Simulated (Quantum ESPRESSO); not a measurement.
**Band extrema and thermoelectric coefficients of CdSe**

How do electrons and holes move in CdSe? Find the band edges, their curvature and the transport coefficients against doping.

Calculated with Quantum ESPRESSO 7.5; DFT LDA, scalar-relativistic, plane waves, GBRV ultrasoft pseudopotentials.

## Step 1: The starting structure

It takes space group F-43m (No. 216, cubic). Conventional cell: a = 6.141 Å, b = 6.141 Å, c = 6.141 Å, α = 90.00°, β = 90.00°, γ = 90.00°. Nearest to Cd lie 4 Se at 2.66 Å. Nearest to Se lie 4 Cd at 2.66 Å. Farther neighbours and most contacts between anions are not listed.

## Step 2: A first look on a coarse mesh

A coarse mesh with broad smearing shows cheaply whether there is a gap and how far the cell is from rest. The later settings follow from it.

Contents of probe.in:

```
&CONTROL
  calculation = 'scf'
  prefix      = 'x'
  outdir      = './tmp'
  pseudo_dir  = './pseudo'
  tprnfor     = .true.
  tstress     = .true.
  verbosity   = 'high'
/
&SYSTEM
  ibrav       = 0
  nat         = 2
  ntyp        = 2
  ecutwfc     = 40.0
  ecutrho     = 240.0
  occupations = 'smearing'
  smearing    = 'gaussian'
  degauss     = 0.01
/
&ELECTRONS
  conv_thr         = 1.0d-07
  mixing_beta      = 0.7
  electron_maxstep = 100
/
ATOMIC_SPECIES
 Cd    112.4140  Cd.upf
 Se     78.9710  Se.upf
CELL_PARAMETERS angstrom
     0.000000000    3.070271000    3.070271000
     3.070271000    0.000000000    3.070271000
     3.070271000    3.070271000    0.000000000
ATOMIC_POSITIONS crystal
 Cd     0.000000000   0.000000000   0.000000000
 Se     0.750000000   0.750000000   0.750000000
K_POINTS automatic
 6 6 6 0 0 0
```

Run with:

```sh
$ OMP_NUM_THREADS=1 mpirun -n 4 pw.x -nk 4 -in probe.in > probe.out
```

The log of the run:

```text
Program PWSCF v.7.5

     This program is part of the open-source Quantum ESPRESSO suite
     for quantum simulation of materials; please cite
         "P. Giannozzi et al., J. Phys.:Condens. Matter 21 395502 (2009);
         "P. Giannozzi et al., J. Phys.:Condens. Matter 29 465901 (2017);
         "P. Giannozzi et al., J. Chem. Phys. 152 154105 (2020);
     in publications or presentations arising from this work. More details at

     Message from routine setup:
     using ibrav=0 with symmetry is DISCOURAGED, use correct ibrav instead

     G-vector sticks info
     --------------------
     sticks:   dense  smooth     PW     G-vecs:    dense   smooth      PW
     Sum        1111     745    223                24357    13371    2229

     Using Slab Decomposition

     bravais-lattice index     =            0
     lattice parameter (alat)  =       8.2052  a.u.
     unit-cell volume          =     390.6220 (a.u.)^3
     number of atoms/cell      =            2
     number of atomic types    =            2
     number of electrons       =        18.00
     number of Kohn-Sham states=           13
     kinetic-energy cutoff     =      40.0000  Ry
     charge density cutoff     =     240.0000  Ry
     scf convergence threshold =      1.0E-07
     mixing beta               =       0.7000
     number of iterations used =            8  plain     mixing
     Exchange-correlation= SLA  PZ   NOGX NOGC
                           (   1   1   0   0   0   0   0)

     celldm(1)=   8.205227  celldm(2)=   0.000000  celldm(3)=   0.000000
     celldm(4)=   0.000000  celldm(5)=   0.000000  celldm(6)=   0.000000

     crystal axes: (cart. coord. in units of alat)
               a(1) = (   0.000000   0.707107   0.707107 )
               a(2) = (   0.707107   0.000000   0.707107 )
               a(3) = (   0.707107   0.707107   0.000000 )

     reciprocal axes: (cart. coord. in units 2 pi/alat)
               b(1) = ( -0.707107  0.707107  0.707107 )
               b(2) = (  0.707107 -0.707107  0.707107 )
               b(3) = (  0.707107  0.707107 -0.707107 )

     PseudoPot. # 1 for Cd read from file:
     ./pseudo/Cd.upf
     Pseudo is Ultrasoft + core correction, Zval = 12.0
     Using radial grid of  889 points,  6 beta functions with:
                l(1) =   0
                l(2) =   0
                l(3) =   1
                l(4) =   1
                l(5) =   2
                l(6) =   2
     Q(r) pseudized with  6 coefficients,  rinner =    1.000   1.000   1.000
                                                       1.000   1.000

     PseudoPot. # 2 for Se read from file:
     ./pseudo/Se.upf
     Pseudo is Ultrasoft + core correction, Zval =  6.0
     Using radial grid of  877 points,  6 beta functions with:
                l(1) =   0
                l(2) =   0
                l(3) =   1
                l(4) =   1
                l(5) =   2
                l(6) =   2
     Q(r) pseudized with  8 coefficients,  rinner =    1.300   1.300   1.300
                                                       1.300   1.300

     atomic species   valence    mass     pseudopotential
     Cd               12.00   112.41400     Cd( 1.00)
     Se                6.00    78.97100     Se( 1.00)

     24 Sym. Ops. (no inversion) found

                                    s                        frac. trans.

      isym =  1     identity

 cryst.   s( 1) = (     1          0          0      )
                  (     0          1          0      )
                  (     0          0          1      )

 cart.    s( 1) = (  1.0000000 -0.0000000  0.0000000 )
                  ( -0.0000000  1.0000000  0.0000000 )
                  ( -0.0000000  0.0000000  1.0000000 )

      isym =  2     180 deg rotation - cart. axis [0,0,1]

 cryst.   s( 2) = (     0          1         -1      )
                  (     1          0         -1      )
                  (     0          0         -1      )

 cart.    s( 2) = ( -1.0000000  0.0000000  0.0000000 )
                  (  0.0000000 -1.0000000  0.0000000 )
                  (  0.0000000 -0.0000000  1.0000000 )

      isym =  3     180 deg rotation - cart. axis [0,1,0]

 cryst.   s( 3) = (     0         -1          1      )
                  (     0         -1          0      )
                  (     1         -1          0      )

 cart.    s( 3) = ( -1.0000000 -0.0000000 -0.0000000 )
                  (  0.0000000  1.0000000 -0.0000000 )
                  (  0.0000000  0.0000000 -1.0000000 )

      isym =  4     180 deg rotation - cart. axis [1,0,0]

 cryst.   s( 4) = (    -1          0          0      )
                  (    -1          0          1      )
                  (    -1          1          0      )

 cart.    s( 4) = (  1.0000000  0.0000000 -0.0000000 )
                  ( -0.0000000 -1.0000000 -0.0000000 )
                  ( -0.0000000 -0.0000000 -1.0000000 )

      isym =  5     120 deg rotation - cart. axis [-1,-1,-1]

 cryst.   s( 5) = (     0          0          1      )
[...]
cart.    s( 5) = (  0.0000000  1.0000000 -0.0000000 )
[...]
isym =  6     120 deg rotation - cart. axis [-1,1,1]

 cryst.   s( 6) = (     1         -1          0      )
[...]
cart.    s( 6) = ( -0.0000000 -1.0000000 -0.0000000 )
[...]
isym =  7     120 deg rotation - cart. axis [1,1,-1]

 cryst.   s( 7) = (    -1          1          0      )
[...]
cart.    s( 7) = ( -0.0000000  1.0000000  0.0000000 )
[...]
isym =  8     120 deg rotation - cart. axis [1,-1,1]

 cryst.   s( 8) = (     0          0         -1      )
[...]
cart.    s( 8) = (  0.0000000 -1.0000000  0.0000000 )
[...]
isym =  9     120 deg rotation - cart. axis [1,1,1]

 cryst.   s( 9) = (     0          1          0      )
[...]
cart.    s( 9) = ( -0.0000000  0.0000000  1.0000000 )
[...]
isym = 10     120 deg rotation - cart. axis [-1,1,-1]

 cryst.   s(10) = (    -1          0          1      )
[...]
cart.    s(10) = (  0.0000000 -0.0000000  1.0000000 )
[...]
isym = 11     120 deg rotation - cart. axis [1,-1,-1]

 cryst.   s(11) = (     1          0         -1      )
[...]
cart.    s(11) = (  0.0000000  0.0000000 -1.0000000 )
[...]
isym = 12     120 deg rotation - cart. axis [-1,-1,1]

 cryst.   s(12) = (     0         -1          0      )
[...]
-7.7670  -3.1046  -3.1046  -3.0897  -2.8245  -2.7943   2.8719   4.1157
     4.1157   6.8604   9.3494  11.2473  11.2473

     occupation numbers
     1.0000   1.0000   1.0000   1.0000   1.0000   1.0000   1.0000   1.0000
     1.0000   0.0000   0.0000   0.0000   0.0000

          k = 0.3536 0.1179-0.1179 (  1663 PWs)   bands (ev):

    -7.6174  -3.0733  -3.0519  -2.9175  -2.7874  -2.7822   1.5999   3.6230
     3.7155   7.6385   9.3735  11.2223  11.7853

     occupation numbers
     1.0000   1.0000   1.0000   1.0000   1.0000   1.0000   1.0000   1.0000
     1.0000   0.0000   0.0000   0.0000   0.0000

          k =-0.2357-0.4714 0.4714 (  1669 PWs)   bands (ev):

    -7.4963  -3.0537  -3.0309  -2.8296  -2.7817  -2.5244   0.5533   3.1115
     3.6232   7.7605  10.0914  11.6208  11.6527

     occupation numbers
     1.0000   1.0000   1.0000   1.0000   1.0000   1.0000   1.0000   1.0000
     1.0000   0.0000   0.0000   0.0000   0.0000

          k =-0.1179-0.3536 0.3536 (  1664 PWs)   bands (ev):

    -7.5265  -3.0544  -3.0500  -2.8106  -2.8086  -2.6029   0.8065   2.9824
     3.9088   7.7745  10.3673  11.1895  11.4042

     occupation numbers
     1.0000   1.0000   1.0000   1.0000   1.0000   1.0000   1.0000   1.0000
     1.0000   0.0000   0.0000   0.0000   0.0000

          k = 0.0000-0.2357 0.2357 (  1664 PWs)   bands (ev):

[...]
occupation numbers
[...]
k = 0.4714 0.0000-0.0000 (  1668 PWs)   bands (ev):

[...]
occupation numbers
[...]
k =-0.1179-0.5893 0.5893 (  1674 PWs)   bands (ev):

[...]
occupation numbers
[...]
k =-0.0000-0.4714 0.4714 (  1668 PWs)   bands (ev):

[...]
occupation numbers
[...]
k =-0.7071 0.0000 0.0000 (  1660 PWs)   bands (ev):

    -7.4097  -2.9807  -2.9143  -2.9143  -2.7527  -2.4842   0.5965   2.8491
     2.8491   7.6386   8.2232  13.3624  14.4899

     occupation numbers
     1.0000   1.0000   1.0000   1.0000   1.0000   1.0000   1.0000   1.0000
     1.0000   0.0000   0.0000   0.0000   0.0000

          k =-0.2357-0.4714 0.7071 (  1669 PWs)   bands (ev):

    -7.4983  -3.0229  -3.0147  -2.8727  -2.7834  -2.5913   1.0072   2.6923
     3.4209   8.5534   9.3529  10.7642  12.8600

     occupation numbers
     1.0000   1.0000   1.0000   1.0000   1.0000   1.0000   1.0000   1.0000
     1.0000   0.0000   0.0000   0.0000   0.0000

          k =-0.1179-0.3536 0.5893 (  1670 PWs)   bands (ev):

    -7.4390  -3.0168  -2.9899  -2.8387  -2.7977  -2.4159   0.6509   2.3755
     3.1387   8.8129   9.8194  10.9777  12.9055

     occupation numbers
     1.0000   1.0000   1.0000   1.0000   1.0000   1.0000   1.0000   1.0000
     1.0000   0.0000   0.0000   0.0000   0.0000

          k =-0.7071 0.2357 0.0000 (  1668 PWs)   bands (ev):

    -7.4102  -2.9840  -2.9663  -2.8681  -2.7820  -2.3932   0.6628   2.5662
     2.5752   8.8569   9.0479  11.9608  12.4568

     occupation numbers
     1.0000   1.0000   1.0000   1.0000   1.0000   1.0000   1.0000   1.0000
     1.0000   0.0000   0.0000   0.0000   0.0000

     the Fermi energy is     4.8131 ev

!    total energy              =    -157.78356479 Ry
     estimated scf accuracy    <          8.9E-09 Ry
     smearing contrib. (-TS)   =      -0.00003976 Ry
     internal energy E=F+TS    =    -157.78352503 Ry

     The total energy is F=E-TS. E is the sum of the following terms:
     one-electron contribution =     -42.59664299 Ry
     hartree contribution      =      34.12240386 Ry
     xc contribution           =     -68.23736210 Ry
     ewald contribution        =     -81.07192381 Ry

     convergence has been achieved in   7 iterations

     negative rho (up, down):  2.109E-02 0.000E+00

     Forces acting on atoms (cartesian axes, Ry/au):

     atom    1 type  1   force =     0.00000000    0.00000000   -0.00000000
     atom    2 type  2   force =    -0.00000000   -0.00000000    0.00000000
     The non-local contrib.  to forces
     atom    1 type  1   force =     0.00000000    0.00000000   -0.00000000
     atom    2 type  2   force =    -0.00000000   -0.00000000    0.00000000
     The ionic contribution  to forces
     atom    1 type  1   force =     0.00000000   -0.00000000    0.00000000
     atom    2 type  2   force =    -0.00000000    0.00000000    0.00000000
     The local contribution  to forces
     atom    1 type  1   force =     0.00000000    0.00000000    0.00000000
     atom    2 type  2   force =    -0.00000000   -0.00000000   -0.00000000
     The core correction contribution to forces
     atom    1 type  1   force =     0.00000000    0.00000000    0.00000000
     atom    2 type  2   force =    -0.00000000   -0.00000000   -0.00000000
     The Hubbard contrib.    to forces
     atom    1 type  1   force =     0.00000000    0.00000000    0.00000000
     atom    2 type  2   force =     0.00000000    0.00000000    0.00000000
     The SCF correction term to forces
     atom    1 type  1   force =     0.00000000   -0.00000000   -0.00000000
     atom    2 type  2   force =     0.00000000   -0.00000000    0.00000000

     Total force =     0.000000     Total SCF correction =     0.000000

     Computing stress (Cartesian axis) and pressure

     negative rho (up, down):  2.109E-02 0.000E+00
          total   stress  (Ry/bohr**3)                   (kbar)     P=      -31.98
  -0.00021741   0.00000000   0.00000000          -31.98        0.00        0.00
   0.00000000  -0.00021741   0.00000000            0.00      -31.98        0.00
  -0.00000000   0.00000000  -0.00021741           -0.00        0.00      -31.98

     kinetic stress (kbar)   8561.79     -0.00      0.00
                               -0.00   8561.79      0.00
                                0.00      0.00   8561.79

     local   stress (kbar)   -281.47     -0.00     -0.00
                               -0.00   -281.47     -0.00
                               -0.00     -0.00   -281.47

     nonloc. stress (kbar)   1018.42     -0.00     -0.00
                               -0.00   1018.42      0.00
                               -0.00      0.00   1018.42

     hartree stress (kbar)   4283.41     -0.00     -0.00
                               -0.00   4283.41     -0.00
                               -0.00     -0.00   4283.41

     exc-cor stress (kbar)  15253.77      0.00      0.00
                                0.00  15253.77      0.00
                                0.00      0.00  15253.77

     corecor stress (kbar) -18690.89     -0.00     -0.00
                               -0.00 -18690.89     -0.00
                               -0.00     -0.00 -18690.89

     ewald   stress (kbar) -10177.01      0.00      0.00
                                0.00 -10177.01      0.00
                                0.00      0.00 -10177.01

     hubbard stress (kbar)      0.00      0.00      0.00
                                0.00      0.00      0.00
                                0.00      0.00      0.00

     DFT-D   stress (kbar)      0.00      0.00      0.00
[...]
XDM     stress (kbar)      0.00      0.00      0.00
[...]
dft-nl  stress (kbar)      0.00      0.00      0.00
                                0.00      0.00      0.00
                                0.00      0.00      0.00

     TS-vdW  stress (kbar)      0.00      0.00      0.00
                                0.00      0.00      0.00
                                0.00      0.00      0.00

     MDB     stress (kbar)      0.00      0.00      0.00
                                0.00      0.00      0.00
                                0.00      0.00      0.00

     3D-RISM stress (kbar)      0.00      0.00      0.00
                                0.00      0.00      0.00
                                0.00      0.00      0.00

     Writing all to output data dir ./tmp/x.save/ :
     XML data file, charge density, pseudopotentials, collected wavefunctions

   JOB DONE.
```

Wall time 3.4 s (4 MPI ranks of Arm Neoverse V1, shared host); peak memory 0.08 GiB.

This step gave:

```yaml
free_energy: -2146.7548 eV
energy_per_atom: -1073.3772 eV
volume_per_atom: 28.94 Å³
pressure: -3.198 GPa
gap_on_the_ground_state_mesh: 0.2423 eV
```

The cell starts stretched (-3.2 GPa), and the mesh shows a gap of 0.24 eV.

(Part 1 of 6 ends here.)

[Launcher and loader lines and one remark on files are left out of these logs.]

[Logs are printed without paths, hosts, clocks, repeated set-up lines and the standing remarks that a program may print on its own settings, such as how far it seeks lower states.]

[Hosts, paths, dates, database ids (printed as entryN), source tags and the programs' standing remarks are cut or masked in the printed files.]
